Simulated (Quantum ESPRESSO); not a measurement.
# InNi2SbO6: parallel and opposed starts, part 2 of 3

A self-consistent run ends on one state, which hangs on the start. Several orders of InNi2SbO6 are started in Quantum ESPRESSO and their energies compared.

Quantum ESPRESSO 7.5; LDA with U = 6 eV on Ni d (ortho-atomic projectors); plane waves with GBRV 1.5 LDA potentials, no spin-orbit coupling.

So far: Set-up; Run 1 (ferro ++).

### 3. Run 2, typed as antiferro +−

pw.in reads:

```
&CONTROL
  calculation = 'scf'
  prefix = 'pwscf'
  outdir = './tmp'
  pseudo_dir = './pseudo'
  disk_io = 'nowf'
/
&SYSTEM
  ibrav = 0
  nat = 10
  ntyp = 5
  ecutwfc = 40
  ecutrho = 280
  nbnd = 64
  occupations = 'smearing'
  smearing = 'fd'
  degauss = 0.00367493
  nspin = 2
  starting_magnetization(1) = 0
  starting_magnetization(2) = 0.1111
  starting_magnetization(3) = -0.1111
  starting_magnetization(4) = 0
  starting_magnetization(5) = 0
/
&ELECTRONS
  conv_thr = 2d-08
  electron_maxstep = 150
  mixing_beta = 0.3
/
ATOMIC_SPECIES
In    114.8180 in_lda_v1.4.uspp.F.UPF
Ni1    58.6934 ni_lda_v1.4.uspp.F.UPF
Ni2    58.6934 ni_lda_v1.4.uspp.F.UPF
Sb    121.7600 sb_lda_v1.4.uspp.F.UPF
O      15.9990 o_lda_v1.2.uspp.F.UPF
CELL_PARAMETERS angstrom
   2.6431540372    1.5260256949    4.7466677741
  -2.6431540372    1.5260256949    4.7466677741
   0.0000000000   -3.0520513898    4.7466677741
ATOMIC_POSITIONS crystal
In      0.2056830000    0.2056830000    0.2056830000
Ni1     0.9983680000    0.9983680000    0.9983680000
Ni2     0.4931743300    0.4931743300    0.4931743300
Sb      0.6959510000    0.6959510000    0.6959510000
O       0.7864580000    0.0838620000    0.4128670000
O       0.0838620000    0.4128670000    0.7864580000
O       0.4128670000    0.7864580000    0.0838620000
O       0.3021400000    0.8828500000    0.6150450000
O       0.8828500000    0.6150450000    0.3021400000
O       0.6150450000    0.3021400000    0.8828500000
K_POINTS automatic
6 6 6 0 0 0
HUBBARD {ortho-atomic}
U Ni1-3d 6.0000
U Ni2-3d 6.0000
```

The run is started by

```bash
$ OMP_NUM_THREADS=1 mpirun -n 4 pw.x -nk 4 -in pw.in > pw.out
```

Log:

```text
[banner, memory and clock lines left out]
Program PWSCF v.7.5 starts

     Message from routine setup:
     using ibrav=0 with symmetry is DISCOURAGED, use correct ibrav instead

     bravais-lattice index     =            0
     lattice parameter (alat)  =      10.6641  a.u.
     unit-cell volume          =     775.2129 (a.u.)^3
     number of atoms/cell      =           10
     number of atomic types    =            5
     number of electrons       =       100.00
     number of Kohn-Sham states=           64
     kinetic-energy cutoff     =      40.0000  Ry
     charge density cutoff     =     280.0000  Ry
     scf convergence threshold =      2.0E-08
     mixing beta               =       0.3000
     number of iterations used =            8  plain     mixing
     Exchange-correlation= SLA  PZ   NOGX NOGC
                           (   1   1   0   0   0   0   0)
     Hubbard projectors: ortho-atomic
     Hubbard parameters of DFT+U (Dudarev formulation) in eV:
     U(Ni1-3d) =  6.0000
     U(Ni2-3d) =  6.0000

     Internal variables: lda_plus_u =T, lda_plus_u_kind = 0

     Internal variables: orbital_resolved =F, hub_pot_fix =F, apply_U = F

     celldm(1)=  10.664130  celldm(2)=   0.000000  celldm(3)=   0.000000
     celldm(4)=   0.000000  celldm(5)=   0.000000  celldm(6)=   0.000000

     crystal axes: (cart. coord. in units of alat)
               a(1) = (   0.468377   0.270418   0.841128 )
               a(2) = (  -0.468377   0.270418   0.841128 )
               a(3) = (   0.000000  -0.540836   0.841128 )

     reciprocal axes: (cart. coord. in units 2 pi/alat)
               b(1) = (  1.067515  0.616330  0.396293 )
               b(2) = ( -1.067515  0.616330  0.396293 )
               b(3) = (  0.000000 -1.232660  0.396293 )

     PseudoPot. # 1 for In read from file:
     in_lda_v1.4.uspp.F.UPF
     Pseudo is Ultrasoft + core correction, Zval = 13.0

     PseudoPot. # 2 for Ni read from file:
     ni_lda_v1.4.uspp.F.UPF
     Pseudo is Ultrasoft + core correction, Zval = 18.0

     PseudoPot. # 3 for Ni read from file:
     ni_lda_v1.4.uspp.F.UPF
     Pseudo is Ultrasoft + core correction, Zval = 18.0

     PseudoPot. # 4 for Sb read from file:
     sb_lda_v1.4.uspp.F.UPF
     Pseudo is Ultrasoft + core correction, Zval = 15.0

     PseudoPot. # 5 for O  read from file:
     o_lda_v1.2.uspp.F.UPF
     Pseudo is Ultrasoft + core correction, Zval =  6.0

     atomic species   valence    mass     pseudopotential
     In               13.00   114.81800     In( 1.00)
     Ni1              18.00    58.69340     Ni( 1.00)
     Ni2              18.00    58.69340     Ni( 1.00)
     Sb               15.00   121.76000     Sb( 1.00)
     O                 6.00    15.99900     O ( 1.00)

     Starting magnetic structure
     atomic species   magnetization
     In              0.000
     Ni1             0.111
     Ni2            -0.111
     Sb              0.000
     O               0.000

      3 Sym. Ops. (no inversion) found

   Cartesian axes

     site n.     atom                  positions (alat units)
         1        In     tau(   1) = (  -0.0000000   0.0000000   0.5190174  )
         2        Ni1    tau(   2) = (  -0.0000000  -0.0000000   2.5192668  )
         3        Ni2    tau(   3) = (   0.0000000   0.0000000   1.2444687  )
         4        Sb     tau(   4) = (  -0.0000000   0.0000000   1.7561523  )
         5        O      tau(   5) = (   0.3290801   0.0120568   1.0793249  )
         6        O      tau(   6) = (  -0.1540985  -0.2910201   1.0793249  )
         7        O      tau(   7) = (  -0.1749816   0.2789633   1.0793249  )
         8        O      tau(   8) = (  -0.2719914  -0.0121958   1.5140604  )
         9        O      tau(   9) = (   0.1254338   0.2416494   1.5140604  )
        10        O      tau(  10) = (   0.1465576  -0.2294536   1.5140604  )

     number of k points=    40  Fermi-Dirac smearing, width (Ry)=  0.0037
                       cart. coord. in units 2pi/alat
        k(    1) = (   0.0000000   0.0000000   0.0000000), wk =   0.0046296
        k(    2) = (   0.0000000  -0.2054434   0.0660488), wk =   0.0277778
        k(    3) = (   0.0000000  -0.4108868   0.1320977), wk =   0.0277778
        k(    4) = (   0.0000000   0.6163302  -0.1981465), wk =   0.0138889
        k(    5) = (  -0.1779192  -0.1027217   0.1320977), wk =   0.0277778
        [... 35 further k-points ...]

     Dense  grid:    61349 G-vectors     FFT dimensions: (  60,  60,  60)

     Smooth grid:    26491 G-vectors     FFT dimensions: (  45,  45,  45)

     Check: negative core charge=   -0.000007
     Generating pointlists ...
     new r_m :   0.1555 (alat units)  1.6584 (a.u.) for type    1
     new r_m :   0.1500 (alat units)  1.5992 (a.u.) for type    2
     new r_m :   0.1520 (alat units)  1.6205 (a.u.) for type    3
     new r_m :   0.1465 (alat units)  1.5627 (a.u.) for type    4
     new r_m :   0.1465 (alat units)  1.5627 (a.u.) for type    5

     Initial potential from superposition of free atoms

     starting charge      93.5000, renormalised to     100.0000

     STARTING HUBBARD OCCUPATIONS:

     =================== HUBBARD OCCUPATIONS ===================
     ------------------------ ATOM    2 ------------------------
     Tr[ns(  2)] (up, down, total) =   5.00000  3.00000  8.00000
     Atomic magnetic moment for atom   2 =   2.00000
     [... lines left out ...]
     ------------------------ ATOM    3 ------------------------
     Tr[ns(  3)] (up, down, total) =   3.00000  5.00000  8.00000
     Atomic magnetic moment for atom   3 =  -2.00000
     [... lines left out ...]
     Number of occupied Hubbard levels =   16.0000

     Atomic wfc used for Hubbard projectors are orthogonalized

     Starting wfcs are   68 randomized atomic wfcs

     Self-consistent Calculation

     iteration #  1     ecut=    40.00 Ry     beta= 0.30
     Davidson diagonalization with overlap
     ethr =  1.00E-02,  avg # of iterations =  3.5

     =================== HUBBARD OCCUPATIONS ===================
     ------------------------ ATOM    2 ------------------------
     Tr[ns(  2)] (up, down, total) =   2.53730  0.29666  2.83396
     Atomic magnetic moment for atom   2 =   2.24064
     [... lines left out ...]
     ------------------------ ATOM    3 ------------------------
     Tr[ns(  3)] (up, down, total) =   0.30688  2.78625  3.09313
     Atomic magnetic moment for atom   3 =  -2.47937
     [... lines left out ...]
     Number of occupied Hubbard levels =    5.9271

     total energy              =   -1174.76518933 Ry
     estimated scf accuracy    <      66.42347866 Ry

     total magnetization       =    -0.27 Bohr mag/cell
     absolute magnetization    =     5.36 Bohr mag/cell

     iteration #  2     ecut=    40.00 Ry     beta= 0.30
     Davidson diagonalization with overlap
     ethr =  1.00E-02,  avg # of iterations =  3.0

     total energy              =   -1195.39820229 Ry
     estimated scf accuracy    <      40.45413605 Ry

     total magnetization       =     0.00 Bohr mag/cell
     absolute magnetization    =     0.31 Bohr mag/cell

     [... further iterations left out ...]

     iteration # 20     ecut=    40.00 Ry     beta= 0.30
     Davidson diagonalization with overlap
     ethr =  3.46E-11,  avg # of iterations =  2.0

     total energy              =   -1197.53961627 Ry
     estimated scf accuracy    <       0.00000002 Ry

     total magnetization       =    -0.00 Bohr mag/cell
     absolute magnetization    =     3.77 Bohr mag/cell

     iteration # 21     ecut=    40.00 Ry     beta= 0.30
     Davidson diagonalization with overlap
     ethr =  2.46E-11,  avg # of iterations =  2.0

     Magnetic moment per site  (integrated on atomic sphere of radius R)
     atom   1 (R=0.156)  charge=  9.2992  magn=  0.0012
     atom   2 (R=0.150)  charge= 15.5248  magn=  1.6623
     atom   3 (R=0.152)  charge= 15.5709  magn= -1.6714
     atom   4 (R=0.147)  charge= 10.0987  magn= -0.0012
     atom   5 (R=0.147)  charge=  5.4617  magn=  0.0064
     atom   6 (R=0.147)  charge=  5.4617  magn=  0.0064
     atom   7 (R=0.147)  charge=  5.4617  magn=  0.0064
     atom   8 (R=0.147)  charge=  5.4801  magn= -0.0043
     atom   9 (R=0.147)  charge=  5.4801  magn= -0.0043
     atom  10 (R=0.147)  charge=  5.4801  magn= -0.0043

     End of self-consistent calculation

     =================== HUBBARD OCCUPATIONS ===================
     ------------------------ ATOM    2 ------------------------
     Tr[ns(  2)] (up, down, total) =   4.97160  3.27745  8.24905
     Atomic magnetic moment for atom   2 =   1.69416
     [... lines left out ...]
     ------------------------ ATOM    3 ------------------------
     Tr[ns(  3)] (up, down, total) =   3.26935  4.97304  8.24239
     Atomic magnetic moment for atom   3 =  -1.70369
     [... lines left out ...]
     Number of occupied Hubbard levels =   16.4914

     [... lines left out ...]
     the Fermi energy is     9.9576 ev

!    total energy              =   -1197.53961632 Ry
     estimated scf accuracy    <       0.00000001 Ry
     smearing contrib. (-TS)   =      -0.00000001 Ry
     internal energy E=F+TS    =   -1197.53961631 Ry

     The total energy is F=E-TS. E is the sum of the following terms:
     one-electron contribution =    -673.37350109 Ry
     hartree contribution      =     399.26882622 Ry
     xc contribution           =    -193.98266505 Ry
     ewald contribution        =    -729.59168876 Ry
     Hubbard energy            =       0.13941237 Ry

     total magnetization       =    -0.00 Bohr mag/cell
     absolute magnetization    =     3.77 Bohr mag/cell

     convergence has been achieved in  21 iterations
```

Run time: 3.5 min. Hardware: 4 MPI ranks of Arm Neoverse V2, shared host; peak memory 0.89 GiB.

Spin moment in the atom's sphere by atom:

```tsv
atom	spin moment in the atom's sphere (μB)
In1	0.00
Ni2	1.66
Ni3	-1.67
Sb4	0.00
O5	0.01
O6	0.01
O7	0.01
O8	0.00
O9	0.00
O10	0.00
```

Numbers from this step:

```yaml
smearing_term_ts: 1.01e-7 eV
magnetization: 0 μB
absolute_magnetization: 3.768 μB
final_state: antiferromagnetic
```

### 4. Energies of the orders

An order is kept where moments of 0.15 μB or more survive with the typed signs; meshes match where a doubled cell samples the same k points as the first cell.

Orders:

```tsv
start	final state	typed order kept	energy over the lowest (meV a seeded atom)	largest site moment (μB)	net moment (μB a cell of the first run)	mesh matched	CPU time (s)
ferro ++	ferromagnetic	yes	25.11	1.687	4	yes	838.8
antiferro +-	antiferromagnetic	yes	0	1.671	0	yes	829.4
```

### 5. The lowest state again, with its states saved

Edit pw.in of step 3 so:

```diff
@@ -5,3 +5,3 @@
   pseudo_dir = './pseudo'
-  disk_io = 'nowf'
+  disk_io = 'low'
 /
@@ -9,2 +9,3 @@
   ibrav = 0
+  celldm(1) = 8
   nat = 10
@@ -13,3 +14,3 @@
   ecutrho = 280
-  nbnd = 64
+  nbnd = 68
   occupations = 'smearing'
@@ -35,6 +36,6 @@
 O      15.9990 o_lda_v1.2.uspp.F.UPF
-CELL_PARAMETERS angstrom
-   2.6431540372    1.5260256949    4.7466677741
-  -2.6431540372    1.5260256949    4.7466677741
-   0.0000000000   -3.0520513898    4.7466677741
+CELL_PARAMETERS alat
+   0.6243546544384    0.3604713278128    1.1212377622045
+  -0.6243546544384    0.3604713278128    1.1212377622045
+   0.0000000000000   -0.7209426556257    1.1212377622045
 ATOMIC_POSITIONS crystal
```

Log:

```text
     [... lines left out ...]
Program PWSCF v.7.5 starts
     [... lines left out ...]
     number of atoms/cell      =           10
     [... lines left out ...]
     number of electrons       =       100.00
     number of Kohn-Sham states=           68
     kinetic-energy cutoff     =      40.0000  Ry
     charge density cutoff     =     280.0000  Ry
     scf convergence threshold =      2.0E-08
     [... lines left out ...]
      3 Sym. Ops. (no inversion) found
     [... lines left out ...]
     number of k points=    40  Fermi-Dirac smearing, width (Ry)=  0.0037
     [... lines left out ...]
     iteration # 22     ecut=    40.00 Ry     beta= 0.30
     [... lines left out ...]
     Magnetic moment per site  (integrated on atomic sphere of radius R)
     atom   1 (R=0.207)  charge=  9.2992  magn=  0.0012
     atom   2 (R=0.200)  charge= 15.5248  magn=  1.6623
     atom   3 (R=0.203)  charge= 15.5709  magn= -1.6713
     atom   4 (R=0.195)  charge= 10.0987  magn= -0.0012
     atom   5 (R=0.195)  charge=  5.4617  magn=  0.0064
     atom   6 (R=0.195)  charge=  5.4617  magn=  0.0064
     atom   7 (R=0.195)  charge=  5.4617  magn=  0.0064
     atom   8 (R=0.195)  charge=  5.4801  magn= -0.0043
     atom   9 (R=0.195)  charge=  5.4801  magn= -0.0043
     atom  10 (R=0.195)  charge=  5.4801  magn= -0.0043
     [... lines left out ...]
     Tr[ns(  2)] (up, down, total) =   4.97160  3.27746  8.24906
     [... lines left out ...]
     Tr[ns(  3)] (up, down, total) =   3.26936  4.97304  8.24240
     [... lines left out ...]
     the Fermi energy is     9.9575 ev
!    total energy              =   -1197.53961634 Ry
     estimated scf accuracy    <          9.8E-09 Ry
     smearing contrib. (-TS)   =      -0.00000001 Ry
     [... lines left out ...]
     total magnetization       =    -0.00 Bohr mag/cell
     absolute magnetization    =     3.77 Bohr mag/cell
     convergence has been achieved in  22 iterations
```

The job ended after 3.7 min (4 MPI ranks; peak memory 1 GiB).

This step gave:

```yaml
smearing_term_ts: 1.01e-7 eV
magnetization: 0 μB
absolute_magnetization: 3.768 μB
final_state: antiferromagnetic
largest_moment: 1.671 μB
```

[end of part 2 of 3]

[Logs and program files are shortened in this print: banners, set-up blocks, solver, clock and traceback lines can be left out without a mark of their own.]

[Logs are printed without paths, hosts, clocks, repeated set-up lines and the standing remarks that a program may print on its own settings, such as how far it seeks lower states.]

[Hosts, paths, dates, database ids (printed as entryN), source tags and the programs' standing remarks are cut or masked in the printed files.]

[Where a cell is said to come from a database of computed structures, the database is the Materials Project.]
